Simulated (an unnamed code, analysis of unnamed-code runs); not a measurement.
# Migration in Ba2ZnF6 (I4/mmm): V_F hop (2.9 Å), charge +1, part 2 of 2

How high is the barrier when F changes place in Ba2ZnF6 (I4/mmm)? The case: V_F hop (2.9 Å), charge +1, in a cell of 54 host atoms with 1 F taken out.

unnamed code; plane-wave PAW DFT, HSE06; nudged elastic band between two relaxed defect structures at fixed charge in a uniform background.

So far: The starting structure; Relaxation of the start point, charge +1; Relaxation of the end point, charge +1.

### Step 4. Nudged elastic band, charge +1

3 movable images are laid between the ends on a pair-potential path, which keeps atoms from colliding in the first guess. Each image feels the true force across the path and a spring force along it. The highest image is set to climb to the top of the path.

This step: plane-wave PAW DFT, HSE06; nudged elastic band between two relaxed defect structures at fixed charge in a uniform background.

Input file qp1.neb/input.yaml:

```yaml
crystal:
  lattice:
    - [0.0, -8.21403543, 0.0]
    - [12.32105314, 0.0, 0.0]
    - [-2.05350886, 2.05350886, 7.92981948]
  atoms:
    - { symbol: Ba, position: [0.42401528, 0.27509545, 0.71212305] }
    - { symbol: Ba, position: [0.07692537, 0.04874456, 0.30392678] }
    - { symbol: Zn, position: [0.25027692, 0.16798792, 0.00512886] }
    - { symbol: F, position: [0.30899081, 0.24193882, 0.24595111] }
    - { symbol: F, position: [0.19419542, 0.10981251, 0.76215232] }
    - { symbol: F, position: [0.29606478, 0.00988636, 0.03773846] }
    - { symbol: F, position: [0.13279067, 0.25545159, 0.50476476] }
    - { symbol: F, position: [0.37338015, 0.08348412, 0.49630047] }
    - { symbol: F, position: [0.00155723, 0.14418903, 0.00960109] }
    - { symbol: Ba, position: [0.43086502, 0.62893929, 0.71520324] }
    - { symbol: Ba, position: [0.06072599, 0.38117756, 0.29629325] }
    - { symbol: Zn, position: [0.24562274, 0.49623056, -0.00940178] }
    - { symbol: F, position: [0.28004407, 0.51639053, 0.23258563] }
    - { symbol: F, position: [0.24767923, 0.46320174, 0.75332599] }
    - { symbol: F, position: [0.21798651, 0.32475583, -0.043304] }
    - { symbol: F, position: [0.13733705, 0.57804752, 0.50804559] }
    - { symbol: F, position: [-0.01713504, 0.48719176, -0.06436428] }
    - { symbol: Ba, position: [0.42364485, 0.94790882, 0.69361146] }
    - { symbol: Ba, position: [0.07912314, 0.71358974, 0.30354599] }
    - { symbol: Zn, position: [0.25177146, 0.83666428, 0.0079642] }
    - { symbol: F, position: [0.31239563, 0.86711556, 0.2484692] }
    - { symbol: F, position: [0.19361882, 0.80103449, 0.76544659] }
    - { symbol: F, position: [0.22113962, 0.66425893, 0.00047752] }
    - { symbol: F, position: [0.12399988, 0.91284599, 0.4965411] }
    - { symbol: F, position: [0.37735489, 0.74663367, 0.49908669] }
    - { symbol: F, position: [0.00101784, 0.86338536, 0.00252171] }
    - { symbol: Ba, position: [0.91883555, 0.28070031, 0.69552235] }
    - { symbol: Ba, position: [0.57984668, 0.0514333, 0.3069132] }
    - { symbol: Zn, position: [0.74951651, 0.16362136, 0.0018281] }
    - { symbol: F, position: [0.80933801, 0.20985861, 0.24649397] }
    - { symbol: F, position: [0.69141367, 0.1274068, 0.7586574] }
    - { symbol: F, position: [0.70189774, 0.00078315, 0.00217782] }
    - { symbol: F, position: [0.61146176, 0.25719131, 0.49921401] }
    - { symbol: F, position: [0.87865475, 0.08435701, 0.50075906] }
    - { symbol: F, position: [0.50058527, 0.19442278, 0.003138] }
    - { symbol: Ba, position: [0.9248343, 0.61826297, 0.69864721] }
    - { symbol: Ba, position: [0.58297802, 0.38260187, 0.28979689] }
    - { symbol: Zn, position: [0.74997086, 0.50022759, -0.00701471] }
    - { symbol: F, position: [0.83666999, 0.53842495, 0.23660518] }
    - { symbol: F, position: [0.63387296, 0.45721309, 0.75558591] }
    - { symbol: F, position: [0.77181088, 0.33392291, 0.00479806] }
    - { symbol: F, position: [0.61238697, 0.57524624, 0.49597926] }
    - { symbol: F, position: [0.87401894, 0.41915851, 0.50879372] }
    - { symbol: F, position: [0.51183069, 0.51006975, 0.04681312] }
    - { symbol: Ba, position: [0.92654378, 0.94788604, 0.69595748] }
    - { symbol: Ba, position: [0.57775397, 0.71798759, 0.30348129] }
    - { symbol: Zn, position: [0.75108937, 0.83559429, 0.00191753] }
    - { symbol: F, position: [0.81131296, 0.87335817, 0.24357687] }
    - { symbol: F, position: [0.69166516, 0.79404275, 0.75841911] }
    - { symbol: F, position: [0.77552361, 0.66552158, -0.00786483] }
    - { symbol: F, position: [0.62737238, 0.91716832, 0.5010541] }
    - { symbol: F, position: [0.87539747, 0.74615152, 0.49844765] }
    - { symbol: F, position: [0.49998176, 0.80602306, 0.00197044] }
total_charge: 1
basis:
  ecutwfc: 420
  xc_grid: 2
hamiltonian:
  xc: hse06
kpoints:
  mp_grid: { grid: [1, 1, 1], shift: [0.25, 0.25, 0.25] }
scf:
  occupations: { method: fixed }
  max_iter: 150
output:
  forces: true
neb:
  images: 3
  f_tol: 0.06
  climbing: true
  initial_path: idpp
  max_iterations: 45
  order_check: false
  final_atoms:
    - { symbol: Ba, position: [0.41812942, 0.28935404, 0.70336149] }
    - { symbol: Ba, position: [0.08224767, 0.05024983, 0.31138567] }
[... 1 atom line left out ...]
    - { symbol: F, position: [0.33000433, 0.19817086, 0.23939953] }
[... 2 atom lines left out ...]
    - { symbol: F, position: [0.12357776, 0.25186437, 0.49981837] }
[... 2 atom lines left out ...]
    - { symbol: Ba, position: [0.43669993, 0.61949769, 0.70462513] }
    - { symbol: Ba, position: [0.06757585, 0.36932181, 0.28464103] }
[... 1 atom line left out ...]
    - { symbol: F, position: [0.25334507, 0.53905188, 0.25350028] }
    - { symbol: F, position: [0.22689932, 0.48060748, 0.77306385] }
[... 1 atom line left out ...]
    - { symbol: F, position: [0.35988481, 0.42192269, 0.49307129] }
[... 2 atom lines left out ...]
    - { symbol: Ba, position: [0.07436411, 0.72587041, 0.29588825] }
[... 5 atom lines left out ...]
    - { symbol: F, position: [0.36999029, 0.74654518, 0.49932479] }
[... 14 atom lines left out ...]
    - { symbol: F, position: [0.65537011, 0.46581005, 0.76885443] }
[... 1 atom line left out ...]
    - { symbol: F, position: [0.6263711, 0.58221394, 0.49640665] }
    - { symbol: F, position: [0.89005984, 0.42656932, 0.51092077] }
[... 9 atom lines left out ...]
    - { symbol: F, position: [0.50090075, 0.80807093, 0.00185723] }
```

Command:

```
dft run input.yaml --threads 32 --pin off --max-ram 84787MiB --backend cuda --events-out ev --progress --plain --runs-dir out --max-vram 78GiB
```

Numbers of over 12 decimals in the logs are rounded to 6 here.

Output:

```text
Warning: neb: disabling space-group detection — the band's intermediate images generally break the endpoint symmetry, so the full k-mesh is solved, and no spatial operation symmetrises the density, ex [...]
[...]
Crystal: 53 atoms, lattice volume = 802.542 Å³
Basis set: ecut = 420 eV, 15695 PW (Γ), exchange–correlation on 120×180×120 points (8 copies of the dense FFT grid, shifted against one another)
Bands: 271, of which v1, the nominal top of the filled ones, is band 218 counted from 1 (217 counted from 0)
[...]
k-points: 1
[...]
SCF 1 converged in 10 iterations: F = -119689.001662 eV  dr2 = 2.84e-8
[...]
SCF 92 converged in 7 iterations: F = -119743.032923 eV  dr2 = 2.82e-9
[...]
SCF 105 converged in 2 iterations: F = -119742.498306 eV  dr2 = 4.34e-9
[...]
```

Wall time 2.3 min (1 × NVIDIA GB200 with 32 threads of Arm Neoverse V2, shared host); peak memory 3 GiB.

The path, image by image:

| image | path (Å) | energy (eV) | F16: x, y, z (Å) |
| --- | --- | --- | --- |
| 0 | 0.000 | 0.0000 | 6.079, -0.085, 4.029 |
| 1 | 1.085 | 0.1920 | 5.809, -0.327, 3.996 |
| 2 | 2.170 | 0.7340 | 5.147, -1.043, 3.889 |
| 3 | 3.143 | 0.2630 | 4.508, -1.677, 3.867 |
| 4 | 4.116 | 0.0370 | 4.186, -1.944, 3.910 |

Read from the output:

```
free energy      : -119742.4983 eV
barrier forward  : 0.7334 eV
barrier backward : 0.6964 eV
end less start   : 0.03694 eV
hop length       : 2.656 Å
```

Track of the atom that was set to move:

| image | x (Å) | y (Å) | z (Å) | nearest neighbour | distance (Å) |
| --- | --- | --- | --- | --- | --- |
| 0 | 6.079 | -0.085 | 4.029 | Ba | 2.585 |
| 1 | 5.809 | -0.327 | 3.996 | Ba | 2.533 |
| 2 | 5.147 | -1.043 | 3.889 | Ba | 2.411 |
| 3 | 4.508 | -1.677 | 3.867 | Ba | 2.499 |
| 4 | 4.186 | -1.944 | 3.91 | Ba | 2.583 |

The band met its tolerance of 0.06 eV/Å after 12 iterations, with image 2 on top (the start counts as 0). F16, which moves farthest between the ends, has 4 Ba at 2.58 to 2.65 Å and 5 F at 2.76 to 2.92 Å nearest at the start and 2 Ba at 2.41 to 2.43 Å and 2 F at 2.56 to 2.59 Å at the top.

### Step 5. Single point at the start point, PBEsol

Three single points with PBEsol show how much the barrier depends on that choice; lattice and path are kept. The start is shown; top and end are run alike.

This step: plane-wave PAW DFT, PBEsol; single point of a defect supercell on a structure of the HSE06 path.

Input file qp1.start.pbesol/input.yaml:

```yaml
crystal:
  lattice:
    - [0.0, -8.21403543, 0.0]
    - [12.32105314, 0.0, 0.0]
    - [-2.05350886, 2.05350886, 7.92981948]
  atoms:
    - { symbol: Ba, position: [0.42401528, 0.27509545, 0.71212305] }
    - { symbol: Ba, position: [0.07692537, 0.04874456, 0.30392678] }
[... 1 atom line left out ...]
    - { symbol: F, position: [0.30899081, 0.24193882, 0.24595111] }
[... 2 atom lines left out ...]
    - { symbol: F, position: [0.13279067, 0.25545159, 0.50476476] }
[... 2 atom lines left out ...]
    - { symbol: Ba, position: [0.43086502, 0.62893929, 0.71520324] }
    - { symbol: Ba, position: [0.06072599, 0.38117756, 0.29629325] }
[... 1 atom line left out ...]
    - { symbol: F, position: [0.28004407, 0.51639053, 0.23258563] }
    - { symbol: F, position: [0.24767923, 0.46320174, 0.75332599] }
[... 1 atom line left out ...]
    - { symbol: F, position: [0.13733705, 0.57804752, 0.50804559] }
[... 2 atom lines left out ...]
    - { symbol: Ba, position: [0.07912314, 0.71358974, 0.30354599] }
[... 5 atom lines left out ...]
    - { symbol: F, position: [0.37735489, 0.74663367, 0.49908669] }
[... 14 atom lines left out ...]
    - { symbol: F, position: [0.63387296, 0.45721309, 0.75558591] }
[... 1 atom line left out ...]
    - { symbol: F, position: [0.61238697, 0.57524624, 0.49597926] }
    - { symbol: F, position: [0.87401894, 0.41915851, 0.50879372] }
[... 9 atom lines left out ...]
    - { symbol: F, position: [0.49998176, 0.80602306, 0.00197044] }
total_charge: 1
basis:
  ecutwfc: 420
  xc_grid: 2
hamiltonian:
  xc: pbesol
kpoints:
  mp_grid: { grid: [1, 1, 1], shift: [0.25, 0.25, 0.25] }
scf:
  occupations: { method: fixed }
  max_iter: 150
output:
  forces: true
  eigenvalues: true
checkpoint:
  write: "../qp1.start.pbesol.run"
  compress: false
  write_wavefunctions: false
  write_every: 100000
```

Output:

```text
[...]
Crystal: 53 atoms, lattice volume = 802.542 Å³
Basis set: ecut = 420 eV, 15695 PW (Γ), exchange–correlation on 120×180×120 points (8 copies of the dense FFT grid, shifted against one another)
Bands: 271, of which v1, the nominal top of the filled ones, is band 218 counted from 1 (217 counted from 0)
[...]
k-points: 1
[...]
automatic band count: iteration 3 solves 253 bands in place of 271: the levels show a gap, and the empty bands left out lie too high to hold charge; the band table lists the bands solved (type scf.n_e [...]
[...]
SCF iter   8: F=—  HF=-118140.571013 eV  |F-HF|=—  |Δ(HF+E_count)|=   3.03e-6  Δρ=1.16e-5  dr2=1.02e-6  ethr=2.71e-9  ⟨swp⟩=2.0  Hψ=424  notcnv=0  defer=29
SCF iter   9: F=-118140.571015 eV  HF=-118140.571014 eV  |F-HF|=1.34e-7  |Δ(HF+E_count)|=   1.28e-6  Δρ=2.99e-6  dr2=8.69e-8  ethr=2.29e-11  ⟨swp⟩=12.0  Hψ=1396  notcnv=0
SCF 1 converged in 9 iterations: F = -118140.571015 eV  dr2 = 8.69e-8
[...]
SCF converged after 9 iterations
Free energy (F): -118140.571015 eV
[...]
Fermi energy:    5.524206 eV
[...]
--- Forces (eV/Å), atoms counted from 1 ---
[...]
--- Band table (eV) ---
[...]
```

Elapsed: 1.7 s, on 1 × NVIDIA GB200 with 32 threads; peak memory 1.4 GiB; 3.7 s of CPU time.

This step gave:

```
free energy : -118140.5710 eV
```

### Step 6. Barrier from single points, PBEsol

Analysis of the runs above: barrier from PBEsol single points on the HSE06 path.

It gives:

| Property | Result |
| --- | --- |
| barrier forward | 0.6870 eV |
| barrier backward | 0.6518 eV |
| end less start | 0.03528 eV |

This gives 0.687 eV against the band's 0.733 eV.

### Step 7. Results

| Item | Value |
| --- | --- |
| barrier forward | 0.73 eV |
| barrier backward | 0.70 eV |
| end less start | 0.04 eV |
| hop length | 2.66 Å |
| band iterations, as the log counts them | 12 |
| barrier from single points, PBEsol | 0.69 eV |

The top of the band lies 0.73 eV above the start and 0.70 eV above the end. In the end relaxations the farther half of the atoms moved by 0.19 Å r.m.s. or more, so the host itself may distort at this sampling, and part of the barrier may belong to that. At the top F16 stands 2.41 Å from its nearest Ba, 0.17 Å closer than at the start. Across functionals on this path (HSE06 0.733 and PBEsol 0.687 eV) the forward values spread by 0.046 eV. The order of the top as a saddle was not checked for all atoms, so a bent path could be lower. No image-charge correction is applied; it largely cancels along a path if the charge stays localised alike. What this leaves open: one k-point off the zone centre stands for the whole zone; periodic copies of the defect are only 8.2 Å apart; spin–orbit coupling, which can matter with heavy atoms, is left out.

[Logs are printed without paths, hosts, clocks, repeated set-up lines and the standing remarks that a program may print on its own settings, such as how far it seeks lower states.]

[Hosts, paths, dates, database ids (printed as entryN), source tags and the programs' standing remarks are cut or masked in the printed files.]
